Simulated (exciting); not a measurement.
LiLuO2, space group R-3m, O K edge of atom 2, with 3 Lu at 2.22 Å and 3 Li at 2.32 Å (distorted octahedral, site symmetry 3m); the tensor is averaged over the atoms equivalent by symmetry. Method: exciting, all-electron LAPW+lo, LDA, exchange and screened direct term (singlet BSE), 4×4×4 shifted k points, 24 conduction bands, |G+q| up to 3 bohr⁻¹, full RPA screening with nempty = 46, Lorentzian half width 0.45 eV.

```xyz
4
Lattice="1.6369 0.9451 5.0325 -1.6369 0.9451 5.0325 0.0000 -1.8901 5.0325" Properties=species:S:1:pos:R:3 pbc="T T T"
Lu    0.0000    0.0000    7.5488
O     0.0000    0.0000   11.4155
O     0.0000    0.0000    3.6821
Li    0.0000    0.0000    0.0000
```

Energy from the Kohn–Sham onset, core level to the lowest empty state found on the meshes used; scaled to the maximum of the polarisation mean:

| E (eV) | curve 1 | curve 2 |
| --- | --- | --- |
| -5.0 | 0.03 | 0.03 |
| -4.5 | 0.04 | 0.03 |
| -4.0 | 0.05 | 0.04 |
| -3.5 | 0.06 | 0.05 |
| -3.0 | 0.09 | 0.07 |
| -2.5 | 0.14 | 0.09 |
| -2.0 | 0.28 | 0.15 |
| -1.5 | 0.70 | 0.31 |
| -1.0 | 1.25 | 0.72 |
| -0.5 | 0.74 | 1.03 |
| 0.0 | 0.64 | 1.13 |
| 0.5 | 0.72 | 0.95 |
| 1.0 | 0.77 | 0.80 |
| 1.5 | 0.63 | 0.63 |
| 2.0 | 0.50 | 0.49 |
| 2.5 | 0.45 | 0.41 |
| 3.0 | 0.42 | 0.40 |
| 3.5 | 0.41 | 0.49 |
| 4.0 | 0.46 | 0.67 |
| 4.5 | 0.54 | 0.95 |
| 5.0 | 0.67 | 0.80 |
| 5.5 | 0.68 | 0.61 |
| 6.0 | 0.59 | 0.56 |
| 6.5 | 0.48 | 0.48 |
| 7.0 | 0.46 | 0.41 |
| 7.5 | 0.50 | 0.37 |
| 8.0 | 0.39 | 0.33 |
| 8.5 | 0.27 | 0.27 |
| 9.0 | 0.20 | 0.18 |
| 9.5 | 0.18 | 0.13 |
| 10.0 | 0.20 | 0.11 |
| 10.5 | 0.19 | 0.10 |
| 11.0 | 0.15 | 0.10 |
| 11.5 | 0.12 | 0.09 |
| 12.0 | 0.09 | 0.09 |
| 12.5 | 0.09 | 0.10 |
| 13.0 | 0.09 | 0.13 |
| 13.5 | 0.09 | 0.15 |
| 14.0 | 0.08 | 0.14 |
| 14.5 | 0.09 | 0.12 |
| 15.0 | 0.10 | 0.12 |
| 15.5 | 0.13 | 0.12 |
| 16.0 | 0.13 | 0.11 |
| 16.5 | 0.10 | 0.12 |
| 17.0 | 0.09 | 0.16 |
| 17.5 | 0.09 | 0.17 |
| 18.0 | 0.10 | 0.18 |
| 18.5 | 0.12 | 0.18 |
| 19.0 | 0.15 | 0.18 |
| 19.5 | 0.19 | 0.20 |
| 20.0 | 0.23 | 0.22 |
| 20.5 | 0.24 | 0.24 |
| 21.0 | 0.23 | 0.24 |
| 21.5 | 0.20 | 0.21 |
| 22.0 | 0.18 | 0.18 |
| 22.5 | 0.20 | 0.18 |
| 23.0 | 0.22 | 0.19 |

The curves are the diagonal elements of Im ε for ε ∥ c and ⊥ c. Which is which?

Curve 1: ε ∥ c, maxima -1.1 eV (1.28), 0.8 eV (0.78) and 5.3 eV (0.70); 3 lower ones aren't listed. Curve 2: ε ⊥ c, maxima -0.2 eV (1.17), 4.6 eV (0.99) and 20.7 eV (0.24). A K edge probes the empty p states along ε, which follow the bonds' lengths and directions.

Measured cost of this study's runs, whether or not they are used above (exciting, LDA, LAPW, LiLuO2, 4 atoms, k-mesh 4×4×4), all on 4 MPI ranks of Arm Neoverse V1, shared host:

| run | empty bands | runs | wall time |
| --- | --- | --- | --- |
| SCF | – | 2 | 30 to 34 s each |
| core-level BSE | 24 | 1 | 13 min |

Each time is that of one step. Some steps read the files of earlier runs, which need not all be listed here.

[Banner, clock and machine lines of the logs are left out without a mark of their own.]

[Logs are printed without paths, hosts, clocks, repeated set-up lines and the standing remarks that a program may print on its own settings, such as how far it seeks lower states.]

[Hosts, paths, dates, database ids (printed as entryN), source tags and the programs' standing remarks are cut or masked in the printed files.]
